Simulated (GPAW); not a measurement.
# Near-edge structure at the Se K edge of MgSe (P6_3mc)

How does the Se K edge of MgSe (P6_3mc) move when the bonds are compressed or stretched?

Method: X-ray absorption from dipole matrix elements to empty bands, plane-wave PAW LDA, in GPAW 26.7.0.

Most raw output is cut from this account.

## Step 1: Set-up

Symmetry: P6_3mc, No. 186, hexagonal system. The conventional cell has a = 4.221 Å, b = 4.221 Å, c = 6.817 Å, α = 90.00°, β = 90.00°, γ = 120.00°. Nearest to Se lie 4 Mg at 2.57 to 2.58 Å. Nearest to Mg lie 4 Se at 2.57 to 2.58 Å. Farther neighbours and most contacts between anions are not listed.

## Step 2: The field without a hole

The ground state comes first: it tells whether the system has a gap, which decides how the excited electron is treated.

Contents of scf.py:

```python
import numpy as np
from ase import Atoms
from ase.parallel import parprint, paropen
from gpaw import GPAW, PW, FermiDirac, Mixer, MixerDif, setup_paths
from gpaw.test import gen
setup_paths.insert(0, '.')
gen('Se', name='nch1s', xcname='LDA', corehole=(1, 0, 0), write_xml=True)
from gpaw.mpi import world
world.barrier()

atoms = Atoms('Se2Mg2',
    cell=[[4.22146721, 0, 0],
     [-2.11073361, 3.65589785, 0],
     [0, 0, 6.81671783]],
    scaled_positions=[[0.33333333, 0.66666667, 0.37668776],
     [0.66666667, 0.33333333, 0.87668776],
     [0.33333333, 0.66666667, 0.99831224],
     [0.66666667, 0.33333333, 0.49831224]],
    pbc=True)
atoms.calc = calc = GPAW(legacy_gpaw=True, mode=PW(430), xc='LDA', setups={0: 'nch1s'},
    kpts={'size': (7, 7, 4), 'gamma': True}, occupations=FermiDirac(0.05),
    charge=0, mixer=Mixer(0.1, 5, 50), maxiter=150,
    convergence={'density': 0.0001}, txt='scf.txt')
energy = atoms.get_potential_energy() + calc.get_reference_energy()
ef = calc.get_fermi_level()
out = dict(energy=energy, fermi=ef, forces=atoms.get_forces().tolist())
parprint(f'all-electron energy {energy:.4f} eV, Fermi level {ef:.4f} eV')
ev = np.array([[calc.get_eigenvalues(k, s) for k in range(len(calc.get_ibz_k_points()))] for s in range(calc.get_number_of_spins())])
out['homo'], out['lumo'], out['counts'] = ev[ev < ef].max(), ev[ev > ef].min(), sorted(set((ev < ef).sum((0, 2)).tolist()))
out['filled'] = (ev[:, 0] < ef).sum(1).tolist()
import json
with paropen('out.json', 'w') as f:
    json.dump(out, f)
```

Run with:

```console
> OMP_NUM_THREADS=1 mpirun -n 2 gpaw python scf.py
```

Elapsed: 43 s, on 2 MPI ranks of Arm Neoverse V2, shared host; peak memory 0.24 GiB.

The mesh shows a gap of 2.41 eV, so the hole is first treated in a charged cell, without the excited electron.

## Step 3: Supercell without a hole, the energy reference

The photon energy needs a difference of total energies, so the cell and mesh of the coming hole run are first run without a hole.

Changes to scf.py since step 2:

```diff
@@ -10,13 +10,21 @@
 
-atoms = Atoms('Se2Mg2',
-    cell=[[4.22146721, 0, 0],
-     [-2.11073361, 3.65589785, 0],
-     [0, 0, 6.81671783]],
-    scaled_positions=[[0.33333333, 0.66666667, 0.37668776],
-     [0.66666667, 0.33333333, 0.87668776],
-     [0.33333333, 0.66666667, 0.99831224],
-     [0.66666667, 0.33333333, 0.49831224]],
+atoms = Atoms('Se6Mg6',
+    cell=[[6.33220082, 3.65589785, 0],
+     [6.33220082, -3.65589785, 0],
+     [-4.22146721, 0, -6.81671783]],
+    scaled_positions=[[0.20777075, 0.54110408, 0.62331224],
+     [0.54110408, 0.87443741, 0.62331224],
+     [0.87443741, 0.20777075, 0.62331224],
+     [0.04110408, 0.70777075, 0.12331224],
+     [0.37443741, 0.04110408, 0.12331224],
+     [0.70777075, 0.37443741, 0.12331224],
+     [0.00056259, 0.33389592, 0.00168776],
+     [0.33389592, 0.66722925, 0.00168776],
+     [0.66722925, 0.00056259, 0.00168776],
+     [0.16722925, 0.83389592, 0.50168776],
+     [0.50056259, 0.16722925, 0.50168776],
+     [0.83389592, 0.50056259, 0.50168776]],
     pbc=True)
 atoms.calc = calc = GPAW(legacy_gpaw=True, mode=PW(430), xc='LDA', setups={0: 'nch1s'},
-    kpts={'size': (7, 7, 4), 'gamma': True}, occupations=FermiDirac(0.05),
+    kpts={'size': (2, 2, 2), 'gamma': True}, occupations=FermiDirac(0.02),
     charge=0, mixer=Mixer(0.1, 5, 50), maxiter=150,
```

The job ended after 43 s (2 MPI ranks; peak memory 0.3 GiB).

Reference energy: -428717.326 eV with the cores included.

## Step 4: Spectrum with FCH, Se atom 1

The holes are 7.3 Å apart. In GPAW the data set carries the hole's charge, so charge=0 means a charged cell and charge=-1 a neutral one. The excited electron is left out and a uniform background balances the charge. After the field has converged, empty bands are computed with the density fixed and the dipole matrix elements are summed.

The absorber has 4 Mg at 2.57 Å (tetrahedral, site symmetry 3m).

Contents of xas.py:

```python
import numpy as np
from ase import Atoms
from ase.parallel import parprint, paropen
from gpaw import GPAW, PW, FermiDirac, Mixer, MixerDif, setup_paths
from gpaw.test import gen
setup_paths.insert(0, '.')
gen('Se', name='fch1s', xcname='LDA', corehole=(1, 0, 1), write_xml=True)
from gpaw.mpi import world
world.barrier()

atoms = Atoms('Se6Mg6',
    cell=[[6.33220082, 3.65589785, 0],
     [6.33220082, -3.65589785, 0],
     [-4.22146721, 0, -6.81671783]],
    scaled_positions=[[0.20777075, 0.54110408, 0.62331224],
     [0.54110408, 0.87443741, 0.62331224],
     [0.87443741, 0.20777075, 0.62331224],
     [0.04110408, 0.70777075, 0.12331224],
     [0.37443741, 0.04110408, 0.12331224],
     [0.70777075, 0.37443741, 0.12331224],
     [0.00056259, 0.33389592, 0.00168776],
     [0.33389592, 0.66722925, 0.00168776],
     [0.66722925, 0.00056259, 0.00168776],
     [0.16722925, 0.83389592, 0.50168776],
     [0.50056259, 0.16722925, 0.50168776],
     [0.83389592, 0.50056259, 0.50168776]],
    pbc=True)
atoms.calc = calc = GPAW(legacy_gpaw=True, mode=PW(430), xc='LDA', setups={0: 'fch1s'},
    kpts={'size': (2, 2, 2), 'gamma': True}, occupations=FermiDirac(0.02),
    charge=0, mixer=Mixer(0.1, 5, 50), maxiter=150,
    convergence={'density': 0.0001}, txt='scf.txt')
energy = atoms.get_potential_energy() + calc.get_reference_energy()
ef = calc.get_fermi_level()
out = dict(energy=energy, fermi=ef, forces=atoms.get_forces().tolist())
parprint(f'all-electron energy {energy:.4f} eV, Fermi level {ef:.4f} eV')
ev = np.array([[calc.get_eigenvalues(k, s) for k in range(len(calc.get_ibz_k_points()))] for s in range(calc.get_number_of_spins())])
out['homo'], out['lumo'], out['counts'] = ev[ev < ef].max(), ev[ev > ef].min(), sorted(set((ev < ef).sum((0, 2)).tolist()))
out['filled'] = (ev[:, 0] < ef).sum(1).tolist()

from ase.units import Ha
from gpaw.xas import dipole_matrix_elements
nb = int(calc.get_number_of_electrons() / 2) + 190
top, nb = nb, nb + 8 + nb // 12
nscf = calc.fixed_density(kpts={'size': (2, 2, 2), 'gamma': True}, nbands=nb,
    convergence={'bands': top, 'eigenstates': 1e-5}, maxiter=60, txt='nscf.txt')
cell = atoms.cell.array
ops = [cell.T @ U.T @ np.linalg.inv(cell.T) for U in nscf.wfs.kd.symmetry.op_scc]
filled = [48]  # bands filled in the ground state, by spin
E = np.arange(-6, 34, 0.1)
fwhm = np.interp(E, [4, 25], [2.33, 3.5])
Y, X, zero, highest = 0, 0, 1e9, 1e9
for spin in range(nscf.get_number_of_spins()):
    wfs = nscf.wfs
    A = dipole_matrix_elements(wfs.setups[0])
    eps = np.zeros((wfs.kd.nibzkpts, nb))
    d = np.zeros((3, A.shape[1], wfs.kd.nibzkpts, nb), complex)
    for kpt in wfs.kpt_u:
        if kpt.s == spin and 0 in kpt.P_ani:
            eps[kpt.k] = kpt.eps_n * Ha
            d[:, :, kpt.k] = (kpt.weight * wfs.nspins / 2) ** 0.5 * np.inner(A, kpt.P_ani[0])
    world.sum(eps)
    world.sum(d)
    T = np.einsum('amkn,bmkn->abkn', d, d.conj()).real
    T = sum(np.einsum('ai,ijkn,bj->abkn', R, T, R) for R in ops) / len(ops)
    empty = np.ones_like(eps, bool) & (np.arange(nb) >= filled[spin])
    zero, highest = min(zero, eps[empty].min()), min(highest, eps[:, top - 1].min())
    lines = [(eps, T, empty)] if spin == 0 else lines + [(eps, T, empty)]
for eps, T, empty in lines:
    f = np.einsum('aakn->akn', T).reshape(3, -1)
    x = eps.ravel() - zero
    w = np.interp(x, E, fwhm) / 2.35482
    g = np.exp(-0.5 * ((E[:, None] - x) / w) ** 2) / (w * (2 * np.pi) ** 0.5)
    Y = Y + (f * empty.ravel()) @ g.T
    X = X + (f * ~empty.ravel()) @ g.T
out.update(E=E.round(2).tolist(), xas=Y.tolist(), xes=X.tolist(), zero=zero, valid=highest - zero, nk=len(eps), nb=nb)
for i in range(0, len(E), 10):
    parprint(f'{E[i]:7.2f}', *(f'{v:10.3e}' for v in Y[:, i]))
import json
with paropen('out.json', 'w') as f:
    json.dump(out, f)
```

Run with:

```console
> OMP_NUM_THREADS=1 mpirun -n 2 gpaw python xas.py
```

Wall time 3.7 min (2 MPI ranks); peak memory 0.53 GiB; 7.5 min of CPU time.

The Se K spectrum, Se atom 1, full core hole (charged cell) (energy from the lowest empty level; intensity scaled to a mean of 1 over the first 20 eV; polarised curves are means over the symmetry-equivalent atoms):

```csv
E (eV),isotropic,ε ⊥ c,ε ∥ c
-2.0,0.00,0.00,0.00
-1.4,0.00,0.00,0.00
-0.8,0.01,0.00,0.01
-0.2,0.03,0.02,0.03
0.4,0.10,0.09,0.11
1.0,0.27,0.26,0.29
1.6,0.56,0.56,0.57
2.2,0.93,0.95,0.88
2.8,1.25,1.31,1.14
3.4,1.46,1.53,1.32
4.0,1.54,1.58,1.46
4.6,1.55,1.51,1.62
5.2,1.51,1.41,1.70
5.8,1.40,1.30,1.59
6.4,1.21,1.18,1.27
7.0,1.00,1.04,0.93
7.6,0.85,0.93,0.69
8.2,0.78,0.86,0.61
8.8,0.75,0.81,0.64
9.4,0.74,0.75,0.71
10.0,0.74,0.70,0.81
10.6,0.77,0.70,0.90
11.2,0.84,0.77,0.99
11.8,0.93,0.87,1.06
12.4,1.02,0.99,1.09
13.0,1.09,1.10,1.07
13.6,1.11,1.16,1.01
14.2,1.08,1.15,0.94
14.8,1.03,1.10,0.89
15.4,0.99,1.04,0.87
16.0,1.00,1.03,0.94
16.6,1.07,1.06,1.09
17.2,1.13,1.08,1.25
17.8,1.16,1.07,1.34
18.4,1.13,1.04,1.30
19.0,1.05,1.00,1.16
19.6,0.97,0.97,0.98
20.2,0.91,0.95,0.83
20.8,0.86,0.93,0.72
21.4,0.83,0.92,0.65
22.0,0.81,0.90,0.63
22.6,0.81,0.89,0.65
23.2,0.83,0.89,0.72
23.8,0.86,0.88,0.83
24.4,0.88,0.86,0.92
25.0,0.88,0.82,0.98
25.6,0.84,0.77,0.98
26.2,0.79,0.72,0.92
26.8,0.73,0.68,0.85
27.4,0.68,0.64,0.77
28.0,0.64,0.61,0.70
28.6,0.60,0.58,0.64
29.2,0.57,0.56,0.60
29.8,0.55,0.55,0.56
30.4,0.55,0.56,0.54
31.0,0.57,0.59,0.53
31.6,0.60,0.62,0.56
```

Main maxima below 30 eV (height): 4.4 eV (1.55), 13.6 eV (1.11), 17.8 eV (1.16) and 24.6 eV (0.88). A K edge sees empty p states on the absorber.

The energy difference (zero at 12671 eV) isn't read as a photon energy: for so heavy an absorber the terms left out (the hole's spin, the functional's error) amount to tens of eV or more.

## Step 5: Supercell without a hole, the energy reference

The cell changes for the next run, so it gets a reference energy of its own.

The cell differs from the one that the last finished run ended in (a 7.312 → 7.086 Å, b 7.312 → 7.086 Å, c 8.018 → 7.770 Å).

Changes to scf.py since step 3:

```diff
@@ -11,5 +11,5 @@
 atoms = Atoms('Se6Mg6',
-    cell=[[6.33220082, 3.65589785, 0],
-     [6.33220082, -3.65589785, 0],
-     [-4.22146721, 0, -6.81671783]],
+    cell=[[6.13623255, 3.54275552, 0],
+     [6.13623256, -3.54275552, 0],
+     [-4.0908217, 0, -6.60575479]],
     scaled_positions=[[0.20777075, 0.54110408, 0.62331224],
```

Run with:

```console
> OMP_NUM_THREADS=1 mpirun -n 2 gpaw python scf.py
```

The job ended after 39 s (2 MPI ranks; peak memory 0.3 GiB).

Reference energy: -428717.230 eV with the cores included.

## Step 6: Spectrum with FCH, Se atom 1

Shorter bonds are expected to push antibonding states and scattering resonances up, and longer ones down; the cell is scaled to test that.

Changed against the first core-hole run: volume scale from 1 to 0.91.

Changes to xas.py since step 4:

```diff
@@ -11,5 +11,5 @@
 atoms = Atoms('Se6Mg6',
-    cell=[[6.33220082, 3.65589785, 0],
-     [6.33220082, -3.65589785, 0],
-     [-4.22146721, 0, -6.81671783]],
+    cell=[[6.13623255, 3.54275552, 0],
+     [6.13623256, -3.54275552, 0],
+     [-4.0908217, 0, -6.60575479]],
     scaled_positions=[[0.20777075, 0.54110408, 0.62331224],
@@ -41,3 +41,3 @@
 from gpaw.xas import dipole_matrix_elements
-nb = int(calc.get_number_of_electrons() / 2) + 190
+nb = int(calc.get_number_of_electrons() / 2) + 173
 top, nb = nb, nb + 8 + nb // 12
```

Run with:

```console
> OMP_NUM_THREADS=1 mpirun -n 2 gpaw python xas.py
```

It took 3.2 min on 2 MPI ranks; peak memory 0.49 GiB; 6.5 min of CPU time.

```csv
E (eV),first run,this run
-2.0,0.00,0.00
-1.0,0.00,0.00
0.0,0.04,0.05
1.0,0.27,0.28
2.0,0.80,0.80
3.0,1.34,1.29
4.0,1.54,1.48
5.0,1.53,1.52
6.0,1.34,1.38
7.0,1.00,1.05
8.0,0.80,0.82
9.0,0.75,0.79
10.0,0.74,0.76
11.0,0.82,0.78
12.0,0.96,0.89
13.0,1.09,1.04
14.0,1.10,1.12
15.0,1.01,1.04
16.0,1.00,0.94
17.0,1.11,1.01
18.0,1.15,1.16
19.0,1.05,1.18
20.0,0.93,1.05
21.0,0.85,0.92
22.0,0.81,0.86
23.0,0.82,0.83
24.0,0.87,0.86
25.0,0.88,0.91
26.0,0.81,0.91
27.0,0.71,0.84
28.0,0.64,0.75
29.0,0.58,0.68
30.0,0.55,0.61
31.0,0.57,0.55
```

The scaled spectrum changes by 7 % r.m.s. The highest intensity below 24 eV goes from 4.4 eV (1.55) to 4.8 eV (1.52).

The photon energy of the zero moves by +0.41 eV.

## Step 7: Reference energy of the supercell

The cell differs from the one that the last finished run ended in (a 7.086 → 7.238 Å, b 7.086 → 7.238 Å, c 7.770 → 7.937 Å).

Changes to scf.py since step 5:

```diff
@@ -11,5 +11,5 @@
 atoms = Atoms('Se6Mg6',
-    cell=[[6.13623255, 3.54275552, 0],
-     [6.13623256, -3.54275552, 0],
-     [-4.0908217, 0, -6.60575479]],
+    cell=[[6.26823482, 3.61896706, 0],
+     [6.26823482, -3.61896706, 0],
+     [-4.17882321, 0, -6.74785739]],
     scaled_positions=[[0.20777075, 0.54110408, 0.62331224],
```

Run with:

```console
> OMP_NUM_THREADS=1 mpirun -n 2 gpaw python scf.py
```

Elapsed: 36 s, on 2 MPI ranks; peak memory 0.3 GiB; 72 s of CPU time.

Reference energy: -428717.391 eV with the cores included.

## Step 8: Spectrum with FCH, Se atom 1

Changed against the first core-hole run: volume scale from 1 to 0.97.

Changes to xas.py since step 6:

```diff
@@ -11,5 +11,5 @@
 atoms = Atoms('Se6Mg6',
-    cell=[[6.13623255, 3.54275552, 0],
-     [6.13623256, -3.54275552, 0],
-     [-4.0908217, 0, -6.60575479]],
+    cell=[[6.26823482, 3.61896706, 0],
+     [6.26823482, -3.61896706, 0],
+     [-4.17882321, 0, -6.74785739]],
     scaled_positions=[[0.20777075, 0.54110408, 0.62331224],
@@ -41,3 +41,3 @@
 from gpaw.xas import dipole_matrix_elements
-nb = int(calc.get_number_of_electrons() / 2) + 173
+nb = int(calc.get_number_of_electrons() / 2) + 184
 top, nb = nb, nb + 8 + nb // 12
```

Run with:

```console
> OMP_NUM_THREADS=1 mpirun -n 2 gpaw python xas.py
```

Wall time 3.6 min (2 MPI ranks); peak memory 0.52 GiB; 7.1 min of CPU time.

```csv
E (eV),first run,this run
-2.0,0.00,0.00
-1.0,0.00,0.00
0.0,0.04,0.04
1.0,0.27,0.27
2.0,0.80,0.80
3.0,1.34,1.32
4.0,1.54,1.52
5.0,1.53,1.52
6.0,1.34,1.36
7.0,1.00,1.02
8.0,0.80,0.80
9.0,0.75,0.76
10.0,0.74,0.74
11.0,0.82,0.80
12.0,0.96,0.94
13.0,1.09,1.07
14.0,1.10,1.10
15.0,1.01,1.01
16.0,1.00,0.98
17.0,1.11,1.09
18.0,1.15,1.17
19.0,1.05,1.10
20.0,0.93,0.96
21.0,0.85,0.87
22.0,0.81,0.82
23.0,0.82,0.82
24.0,0.87,0.87
25.0,0.88,0.89
26.0,0.81,0.84
27.0,0.71,0.75
28.0,0.64,0.67
29.0,0.58,0.60
30.0,0.55,0.56
31.0,0.57,0.54
32.0,0.64,0.58
```

Against the first run the r.m.s. difference is 2 %. The highest intensity below 24 eV goes from 4.4 eV (1.55) to 4.6 eV (1.54).

The photon energy of the zero moves by +0.13 eV.

## Step 9: Supercell without a hole, the energy reference

The cell differs from the one that the last finished run ended in (a 7.238 → 7.384 Å, b 7.238 → 7.384 Å, c 7.937 → 8.097 Å).

Changes to scf.py since step 7:

```diff
@@ -11,5 +11,5 @@
 atoms = Atoms('Se6Mg6',
-    cell=[[6.26823482, 3.61896706, 0],
-     [6.26823482, -3.61896706, 0],
-     [-4.17882321, 0, -6.74785739]],
+    cell=[[6.39489996, 3.69209721, 0],
+     [6.39489996, -3.69209721, 0],
+     [-4.26326664, 0, -6.88421448]],
     scaled_positions=[[0.20777075, 0.54110408, 0.62331224],
```

Run with:

```console
> OMP_NUM_THREADS=1 mpirun -n 2 gpaw python scf.py
```

Wall time 39 s (2 MPI ranks); peak memory 0.31 GiB.

Reference energy: -428717.182 eV with the cores included.

## Step 10: Spectrum with FCH, Se atom 1

Changed against the first core-hole run: volume scale from 1 to 1.03.

Changes to xas.py since step 8:

```diff
@@ -11,5 +11,5 @@
 atoms = Atoms('Se6Mg6',
-    cell=[[6.26823482, 3.61896706, 0],
-     [6.26823482, -3.61896706, 0],
-     [-4.17882321, 0, -6.74785739]],
+    cell=[[6.39489996, 3.69209721, 0],
+     [6.39489996, -3.69209721, 0],
+     [-4.26326664, 0, -6.88421448]],
     scaled_positions=[[0.20777075, 0.54110408, 0.62331224],
@@ -41,3 +41,3 @@
 from gpaw.xas import dipole_matrix_elements
-nb = int(calc.get_number_of_electrons() / 2) + 184
+nb = int(calc.get_number_of_electrons() / 2) + 196
 top, nb = nb, nb + 8 + nb // 12
```

Run with:

```console
> OMP_NUM_THREADS=1 mpirun -n 2 gpaw python xas.py
```

The job ended after 4 min (2 MPI ranks; peak memory 0.55 GiB).

```csv
E (eV),first run,this run
-2.0,0.00,0.00
-1.0,0.00,0.00
0.0,0.04,0.04
1.0,0.27,0.27
2.0,0.80,0.81
3.0,1.34,1.35
4.0,1.54,1.55
5.0,1.53,1.53
6.0,1.34,1.33
7.0,1.00,0.99
8.0,0.80,0.79
9.0,0.75,0.74
10.0,0.74,0.74
11.0,0.82,0.84
12.0,0.96,0.99
13.0,1.09,1.10
14.0,1.10,1.09
15.0,1.01,1.01
16.0,1.00,1.03
17.0,1.11,1.13
18.0,1.15,1.13
19.0,1.05,1.01
20.0,0.93,0.90
21.0,0.85,0.83
22.0,0.81,0.80
23.0,0.82,0.83
24.0,0.87,0.88
25.0,0.88,0.85
26.0,0.81,0.77
27.0,0.71,0.68
28.0,0.64,0.61
29.0,0.58,0.57
30.0,0.55,0.57
31.0,0.57,0.61
32.0,0.64,0.70
```

The scaled spectrum changes by 2 % r.m.s. The highest intensity below 24 eV stays at 4.4 eV.

The photon energy of the zero moves by -0.12 eV.

## Step 11: The volumes side by side

```csv
volume,nearest distance (Å),shift of the zero (eV),maximum 1 (eV above own zero),maximum 2 (eV above own zero),maximum 3 (eV above own zero),maximum 4 (eV above own zero)
0.91,2.495,+0.41,4.8,14.0,18.6,25.6
0.97,2.548,+0.13,4.6,13.8,18.0,24.8
1,2.574,+0.00,4.4,13.6,17.8,24.6
1.03,2.600,-0.12,4.4,13.4,17.6,24.2
```

The curves, each shifted by its zero's change so that they share one photon-energy axis, counted from the zero at V × 1:

```csv
E (eV),V × 0.91,V × 0.97,V × 1,V × 1.03
-2.0,0.00,0.00,0.00,0.00
-1.0,0.00,0.00,0.00,0.00
0.0,0.02,0.03,0.04,0.06
1.0,0.15,0.22,0.27,0.32
2.0,0.57,0.72,0.80,0.89
3.0,1.12,1.27,1.34,1.39
4.0,1.43,1.51,1.54,1.56
5.0,1.52,1.53,1.53,1.51
6.0,1.47,1.39,1.34,1.29
7.0,1.20,1.06,1.00,0.95
8.0,0.89,0.82,0.80,0.78
9.0,0.79,0.76,0.75,0.73
10.0,0.78,0.74,0.74,0.74
11.0,0.76,0.79,0.82,0.85
12.0,0.83,0.92,0.96,1.00
13.0,0.98,1.06,1.09,1.10
14.0,1.10,1.11,1.10,1.08
15.0,1.09,1.03,1.01,1.01
16.0,0.97,0.97,1.00,1.04
17.0,0.96,1.07,1.11,1.14
18.0,1.10,1.17,1.15,1.12
19.0,1.19,1.11,1.05,1.00
20.0,1.11,0.98,0.93,0.89
21.0,0.97,0.88,0.85,0.82
22.0,0.88,0.83,0.81,0.80
23.0,0.84,0.82,0.82,0.84
24.0,0.84,0.86,0.87,0.88
25.0,0.89,0.89,0.88,0.84
26.0,0.92,0.85,0.81,0.76
27.0,0.88,0.77,0.71,0.67
28.0,0.79,0.68,0.64,0.60
29.0,0.71,0.61,0.58,0.57
30.0,0.63,0.56,0.55,0.57
31.0,0.57,0.54,0.57,0.62
32.0,0.53,0.57,0.64,0.72
```

## Step 12: What came out

```json
{
  "absorber and edge": "Se K, atom 1 of the ground-state input (counted from 1)",
  "surroundings": "4 Mg at 2.57 Å (tetrahedral, site symmetry 3m)",
  "highest intensity below 24 eV": "4.4 eV above the zero, height 1.55"
}
```

In words: From V × 0.91 to V × 1.03 the nearest distance grows by 0.105 Å and the zero moves by -0.54 eV. Above their own zero, the maxima move from 4.8 to 4.4 eV, from 14.0 to 13.4 eV, from 18.6 to 17.6 eV and from 25.6 to 24.2 eV. The one highest in energy moves most, in the direction that the rule ΔE·R² ≈ constant for scattering resonances gives. The Se K edge of atom 1, with 4 Mg at 2.57 Å (tetrahedral, site symmetry 3m), has its highest intensity of the first 24 eV at 4.4 eV above the zero, 1.6 times the mean level of the first 20 eV (Gaussian full width 2.33 eV up to 4 eV, rising linearly to 3.5 eV at 25 eV). At the Se K edge of atom 1 polarisation matters most near 5.4 eV, where the curves differ by 0.3 on this scale. The script folds with a Gaussian, whereas the core hole's own line is a Lorentzian, so the onset is too steep and the first peak too high. The mesh is coarse (0.52 Å⁻¹ between points), so small maxima may be mesh ripples. The structure is a computed Materials Project entry and may be a hypothetical form.

[Logs are printed without paths, hosts, clocks, repeated set-up lines and the standing remarks that a program may print on its own settings, such as how far it seeks lower states.]

[Hosts, paths, dates, database ids (printed as entryN), source tags and the programs' standing remarks are cut or masked in the printed files.]

[Lists of maxima count a maximum above −3 eV only where it reaches 4 % of the highest in the window and stands out from its surroundings by 2 % of it (1.5 % where it reaches 55 %); shoulders and weaker maxima are passed over, and of the rest the first, up to two pre-edge ones and the few strongest are named.]
